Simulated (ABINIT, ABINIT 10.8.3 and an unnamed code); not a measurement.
# Do two plane-wave codes agree on Si3N4 (Fd-3m)?

At matched settings, how closely do two programs agree for Si3N4 (Fd-3m)?

Main program and level: ABINIT 10.8.3 and the unnamed code; PBE and many-body steps on it, plane waves.

**1. The structure**

It takes space group Fd-3m (No. 227, cubic). Conventional cell: a = 7.787 Å, b = 7.787 Å, c = 7.787 Å, α = 90.00°, β = 90.00°, γ = 90.00°. Nearest to Si lie 6 N at 1.89 Å. Nearest to Si lie 4 N at 1.79 Å. N has 4 Si at 1.79 to 1.89 Å nearest. Farther neighbours and most contacts between anions are not listed.

Coordinates:

```cif
data_structure
_symmetry_space_group_name_H-M 'P 1'
_symmetry_Int_Tables_number 1
_cell_length_a 5.5065
_cell_length_b 5.5065
_cell_length_c 5.5065
_cell_angle_alpha 60.000
_cell_angle_beta 60.000
_cell_angle_gamma 60.000
_cell_volume 118.07
loop_
_atom_site_label
_atom_site_type_symbol
_atom_site_fract_x
_atom_site_fract_y
_atom_site_fract_z
_atom_site_occupancy
Si1 Si 0.12500 0.12500 0.62500 1
Si2 Si 0.12500 0.62500 0.12500 1
Si3 Si 0.62500 0.12500 0.12500 1
Si4 Si 0.12500 0.12500 0.12500 1
Si5 Si 0.75000 0.75000 0.75000 1
Si6 Si 0.50000 0.50000 0.50000 1
N7 N 0.36756 0.36756 0.36756 1
N8 N 0.35269 0.88244 0.88244 1
N9 N 0.88244 0.88244 0.35269 1
N10 N 0.88244 0.35269 0.88244 1
N11 N 0.36756 0.36756 0.89731 1
N12 N 0.36756 0.89731 0.36756 1
N13 N 0.88244 0.88244 0.88244 1
N14 N 0.89731 0.36756 0.36756 1
```

The cell and positions are those that the Materials Project relaxed with its own functionals (PBE, PBE+U or r2SCAN), kept fixed. This is not the form that Si3N4 usually takes at ambient conditions.

**2. Empty states on the mesh, 4×4×4 mesh, 941 bands**

This step: ABINIT 10.8.3; DFT, PBE, plane waves, norm-conserving pseudopotentials.

The sums over transitions need many empty states on a uniform mesh; this step solves for them.

Input file run.abi:

```
acell 3*1.0 Angstrom
rprim 
  -0.000000000000 3.893718000000 3.893718000000
  3.893718000000 0.000000000000 3.893718000000
  3.893718000000 3.893718000000 -0.000000000000
ntypat 2
znucl 14 7
natom 14
typat 1 1 1 1 1 1 2 2 2 2 2 2 2 2
xred 
  0.125000000000 0.125000000000 0.625000000000
  0.125000000000 0.625000000000 0.125000000000
  0.625000000000 0.125000000000 0.125000000000
  0.125000000000 0.125000000000 0.125000000000
  0.750000000000 0.750000000000 0.750000000000
  0.500000000000 0.500000000000 0.500000000000
  0.367563000000 0.367563000000 0.367563000000
  0.352689000000 0.882437000000 0.882437000000
  0.882437000000 0.882437000000 0.352689000000
  0.882437000000 0.352689000000 0.882437000000
  0.367563000000 0.367563000000 0.897311000000
  0.367563000000 0.897311000000 0.367563000000
  0.882437000000 0.882437000000 0.882437000000
  0.897311000000 0.367563000000 0.367563000000
pp_dirpath "pseudos"
pseudos "Si.upf, N.upf"
ecut 36
ngkpt 4 4 4
nshiftk 1
shiftk 0 0 0
kptopt 1
chksymbreak 0
iscf -2
irdden 1
istwfk *1
nband 941
nbdbuf 84
tolwfr 1e-09
nstep 60
prtvol 0
indata_prefix "in"
outdata_prefix "out"
tmpdata_prefix "tmp"
```

Command:

```bash
$ OMP_NUM_THREADS=2 mpirun -n 8 abinit run.abi > log
```

Numbers of over 12 decimals in the logs are rounded to 6 here.

What it wrote:

```text
.Version 10.8.3 of ABINIT. v10.8.2 released Aug 2026.

 Symmetries : space group Fd -3 m (#227); Bravais cF (face-center cubic)
[... echo of the input left out ...]
== DATASET  1 ==================================================================
-   mpi_nproc: 8, omp_nthreads: 2 (-1 if OMP is not activated)

--- !DatasetInfo
iteration_state: {dtset: 1, }
dimensions: {natom: 14, nkpt: 8, mband: 941, nsppol: 1, nspinor: 1, nspden: 1, mpw: 8242, }
cutoff_energies: {ecut:  36.0, pawecutdg:  -1.0, }
[...]
7.82614    7.82617    7.82620    7.89844    7.89856    7.89934    7.90416    7.90444
   7.90637    7.92038    7.92297    7.94748    7.94914    7.95145    7.95833    7.96536
   7.97108    7.98380    7.99230    7.99811    8.00620
 prteigrs : prtvol=0 or 1, do not print more k-points.

== END DATASET(S) ==============================================================
================================================================================

 -outvars: echo values of variables after computation  --------
            nband         941
             nkpt           8
          spgroup         227
 [... the other variables as echoed above ...]

 Calculation completed.
```

Elapsed: 39 min, on 8 MPI ranks of Arm Neoverse N1, shared host; peak memory 2 GiB.

Numbers from this step:

```yaml
gap: 3.398 eV
k_of_the_valence_top: -0.25, 0.25, 0
k_of_the_conduction_bottom: 0, 0, 0
least_direct_gap: 3.407 eV
k_points_computed: 8
lowest_point_of_the_top_converged_band_above_the_valence_top: 191.8030 eV
```

On this mesh the gap is 3.398 eV.

The density comes from a self-consistent run that is not shown.

**3. Screening, 4×4×4 mesh, 368 bands, screening to 212.2 eV**

The RPA dielectric matrix is built and inverted for each q.

This step: RPA screening on PBE, plane waves, norm-conserving pseudopotentials.

Edit run.abi of step 2 so:

```diff
@@ -32,10 +32,11 @@
 chksymbreak 0
-iscf -2
-irdden 1
 istwfk *1
-nband 941
-nbdbuf 84
-tolwfr 1e-09
-nstep 60
-prtvol 0
+occopt 1
+irdwfk 1
+optdriver 3
+nband 368
+ecuteps 7.8
+inclvkb 2
+awtr 1
+symchi 1
 indata_prefix "in"
```

Command:

```bash
$ OMP_NUM_THREADS=1 mpirun -n 16 abinit run.abi > log
```

What it wrote:

```text
.Version 10.8.3 of ABINIT. v10.8.2 released Aug 2026.

 Symmetries : space group Fd -3 m (#227); Bravais cF (face-center cubic)
[... echo of the input left out ...]
== DATASET  1 ==================================================================
-   mpi_nproc: 16, omp_nthreads: 1 (-1 if OMP is not activated)

--- !DatasetInfo
iteration_state: {dtset: 1, }
dimensions: {natom: 14, nkpt: 8, mband: 368, nsppol: 1, nspinor: 1, nspden: 1, mpw: 8242, }
cutoff_energies: {ecut:  36.0, pawecutdg:  -1.0, }
electrons: {nelect:   6.40000000E+01, charge:   0.00000000E+00, occopt:   1.00000000E+00, tsmear:   1.00000000E-02, }

 SCREENING: Calculation of the susceptibility and dielectric matrices

 Based on a program developped by R.W. Godby, V. Olevano, G. Onida, and L. Reining.
 Incorporated in ABINIT by V. Olevano, G.-M. Rignanese, and M. Torrent.
.Using double precision arithmetic ; gwpc =  8

[... cell and pseudopotentials left out ...]
--------------------------------------------------------------------------------

 ==== K-mesh for the wavefunctions ====
 Number of points in the irreducible wedge :     8
[... list of points left out ...]
 Together with 48 symmetry operations and time-reversal symmetry
 yields    64 points in the full Brillouin Zone.

 ==== Q-mesh for the screening function ====
 Number of points in the irreducible wedge :     8
[... list of points left out ...]
 Together with 48 symmetry operations and time-reversal symmetry
 yields    64 points in the full Brillouin Zone.

 setmesh: FFT mesh size selected  =    48x   48x   48
          total number of points  =       110592

 vcoul_init : cutoff-mode = AUXILIARY_FUNCTION
 q-points for optical limit:   1
     1)      0.000010    0.000020    0.000030

- screening: taking advantage of time-reversal symmetry
- Maximum band index for partially occupied states nbvw = 32
- Remaining bands to be divided among processors   nbcw = 336
- Number of bands treated by each node ~21

 Number of electrons calculated from density =   64.0000; Expected =   64.0000
 average of density, n =  0.080327
 r_s =    1.4378
 omega_plasma =   27.3392 [eV]

 calculating chi0 at frequencies [eV] :
  1    0.000000E+00    0.000000E+00
  2    0.000000E+00    2.733918E+01

--------------------------------------------------------------------------------
  q-point number  1        q = ( 0.000000, 0.000000, 0.000000) [r.l.u.]
--------------------------------------------------------------------------------
[... chi0 elements left out ...]
 For q-point:  0.000010 0.000020 0.000030
  dielectric constant =   4.9856
  dielectric constant without local fields =   5.4332

  Average fulfillment of the sum rule on Im[epsilon] for q-point    1 :     82.82  [%]
[... wings left out ...]
  q-point number  2        q = ( 0.250000, 0.000000, 0.000000) [r.l.u.]
--------------------------------------------------------------------------------
[... chi0 elements left out ...]
  Average fulfillment of the sum rule on Im[epsilon] for q-point    2 :     87.70  [%]

 [... 6 further q-points ...]
```

The job ended after 29 min (16 MPI ranks; peak memory 17 GiB).

This step gave:

```
ε∞ with local fields, on this mesh, along the program's q direction : 4.986
the same without local fields                                       : 5.433
plasma frequency                                                    : 27.34 eV
plane waves in the screening matrix                                 : 869
```

Local fields lower ε∞ by 8 %.

**4. ABINIT, norm-conserving, Godby-Needs plasmon pole**

The self-energy is evaluated for the states that the input lists, and the levels follow from it, in one-shot runs by the linearised quasiparticle equation.

This step: G0W0 on PBE, plane waves, norm-conserving pseudopotentials.

Edit run.abi of step 3 so:

```diff
@@ -35,8 +35,17 @@
 irdwfk 1
-optdriver 3
+optdriver 4
 nband 368
+gwcalctyp 0
+ecutsigx 36
+symsigma 1
+nkptgw 2
+kptgw 
+  -0.2500000000 0.2500000000 0.0000000000
+  0.0000000000 0.0000000000 0.0000000000
+bdgw 
+  31 34
+  30 35
 ecuteps 7.8
-inclvkb 2
-awtr 1
-symchi 1
+irdscr 1
+ppmodel 1
 indata_prefix "in"
```

What it wrote:

```text
.Version 10.8.3 of ABINIT. v10.8.2 released Aug 2026.

 Symmetries : space group Fd -3 m (#227); Bravais cF (face-center cubic)
[... echo of the input left out ...]
== DATASET  1 ==================================================================
-   mpi_nproc: 16, omp_nthreads: 1 (-1 if OMP is not activated)

--- !DatasetInfo
iteration_state: {dtset: 1, }
dimensions: {natom: 14, nkpt: 8, mband: 368, nsppol: 1, nspinor: 1, nspden: 1, mpw: 8242, }
cutoff_energies: {ecut:  36.0, pawecutdg:  -1.0, }
electrons: {nelect:   6.40000000E+01, charge:   0.00000000E+00, occopt:   1.00000000E+00, tsmear:   1.00000000E-02, }

 SIGMA: Calculation of the GW corrections

 Based on a program developped by R.W. Godby, V. Olevano, G. Onida, and L. Reining.
 Incorporated in ABINIT by V. Olevano, G.-M. Rignanese, and M. Torrent.
.Using double precision arithmetic ; gwpc =  8

[... cell and pseudopotentials left out ...]
--------------------------------------------------------------------------------

 ==== K-mesh for the wavefunctions ====
 Number of points in the irreducible wedge :     8
[... list of points left out ...]
 Together with 48 symmetry operations and time-reversal symmetry
 yields    64 points in the full Brillouin Zone.

 ==== Q-mesh for screening function ====
 Number of points in the irreducible wedge :     8
[... list of points left out ...]
 Together with 48 symmetry operations and time-reversal symmetry
 yields    64 points in the full Brillouin Zone.

 vcoul_init : cutoff-mode = AUXILIARY_FUNCTION
 q-points for optical limit:   1
     1)      0.000010    0.000020    0.000030
 setmesh: FFT mesh size selected  =    60x   60x   60
          total number of points  =       216000

 Number of electrons calculated from density =   64.0000; Expected =   64.0000
 average of density, n =  0.080327
 r_s =    1.4378
 omega_plasma =   27.3392 [eV]

 === KS Band Gaps ===
  >>>> For spin  1
   Minimum direct gap =   3.4065 [eV], located at k-point      :   0.0000  0.0000  0.0000
   Fundamental gap    =   3.3982 [eV], Top of valence bands at :  -0.2500  0.2500  0.0000
                                       Bottom of conduction at :   0.0000  0.0000  0.0000
 SIGMA fundamental parameters:
 PLASMON POLE MODEL  1
 number of plane-waves for SigmaX                 8099
 number of plane-waves for SigmaC and W            869
 number of plane-waves for wavefunctions          8099
 number of bands                                   368
 number of independent spin polarizations            1
 number of spinorial components                      1
 number of k-points in IBZ                           8
 number of q-points in IBZ                           8
 number of symmetry operations                      48
 number of k-points in BZ                           64
 number of q-points in BZ                           64
 number of frequencies for dSigma/dE                 9
 frequency step for dSigma/dE [eV]                0.25
 number of omega for Sigma on real axis              0
 max omega for Sigma on real axis  [eV]           0.00
 zcut for avoiding poles [eV]                     0.10

 EPSILON^-1 parameters (SCR file):
 dimension of the eps^-1 matrix on file            869
 dimension of the eps^-1 matrix used               869
 number of plane-waves for wavefunctions          8099
 number of bands                                   368
 number of q-points in IBZ                           8
 number of frequencies                               2
 number of real frequencies                          1
 number of imag frequencies                          1

 matrix elements of self-energy operator (all in [eV])

 Perturbative Calculation

--- !SelfEnergy_ee
iteration_state: {dtset: 1, }
kpoint     : [  -0.250,    0.250,    0.000, ]
spin       : 1
KS_gap     :    5.115
QP_gap     :    6.276
Delta_QP_KS:    1.161
data: !SigmaeeData |
     Band     E0 <VxcDFT>   SigX SigC(E0)      Z dSigC/dE  Sig(E)    E-E0       E
       31   6.775 -16.875 -20.847   3.151   0.805  -0.242 -17.536  -0.661   6.114
       32   7.618 -17.761 -21.506   3.065   0.806  -0.241 -18.309  -0.548   7.070
       33  12.732 -11.639  -6.570  -4.335   0.836  -0.196 -11.026   0.613  13.346
       34  13.235 -12.251  -7.001  -4.393   0.832  -0.202 -11.538   0.713  13.948

--- !SelfEnergy_ee
iteration_state: {dtset: 1, }
kpoint     : [   0.000,    0.000,    0.000, ]
spin       : 1
KS_gap     :    3.406
QP_gap     :    4.519
Delta_QP_KS:    1.113
data: !SigmaeeData |
     Band     E0 <VxcDFT>   SigX SigC(E0)      Z dSigC/dE  Sig(E)    E-E0       E
       30   7.609 -17.688 -21.460   3.044   0.806  -0.240 -18.275  -0.587   7.023
       31   7.609 -17.688 -21.460   3.044   0.806  -0.240 -18.275  -0.587   7.023
       32   7.609 -17.688 -21.460   3.044   0.806  -0.240 -18.275  -0.587   7.023
       33  11.016 -11.369  -6.697  -4.046   0.839  -0.191 -10.843   0.526  11.542
       34  11.016 -11.369  -6.697  -4.046   0.839  -0.191 -10.843   0.526  11.542
       35  11.016 -11.369  -6.697  -4.046   0.839  -0.191 -10.843   0.526  11.542

== END DATASET(S) ==============================================================
================================================================================

 -outvars: echo values of variables after computation  --------
           etotal      0.0000000000E+00
            nband         368
             nkpt           8
          spgroup         227
 [... the other variables as echoed above ...]

 Calculation completed.
```

It took 4.4 min on 16 MPI ranks; peak memory 14 GiB.

Numbers from this step:

- G0W0 gap on the points computed: 4.472 eV
- starting gap on the mesh: 3.398 eV
- k of the valence top: -0.25, 0.25, 0
- k of the conduction bottom: 0, 0, 0
- Z at the valence top: 0.806
- Z at the conduction bottom: 0.839
- least direct G0W0 gap on the computed points: 4.519 eV

The gap on the mesh goes from 3.40 eV to 4.47 eV, a correction of +1.07 eV.

[end of part 1 of 2]

[Paths, hosts, dates, memory and timing lines, banners, echoed tables and standing remarks are left out of the program output.]

[Logs are printed without paths, hosts, clocks, repeated set-up lines and the standing remarks that a program may print on its own settings, such as how far it seeks lower states.]

[Runs of the session that timed out or met a known fault of the program may be left out.]

[Hosts, paths, dates, database ids (printed as entryN), source tags and the programs' standing remarks are cut or masked in the printed files.]

[G0W0 gaps are taken among the corrected bands and points alone; a level outside them can change the order at an edge.]

[Where the unnamed code stands beside ABINIT at settings called matched, ABINIT's density can come from a denser mesh and the files from another edition; pairs whose starting gaps differed by over 0.03 eV were left out, so agreement reads better than it is.]
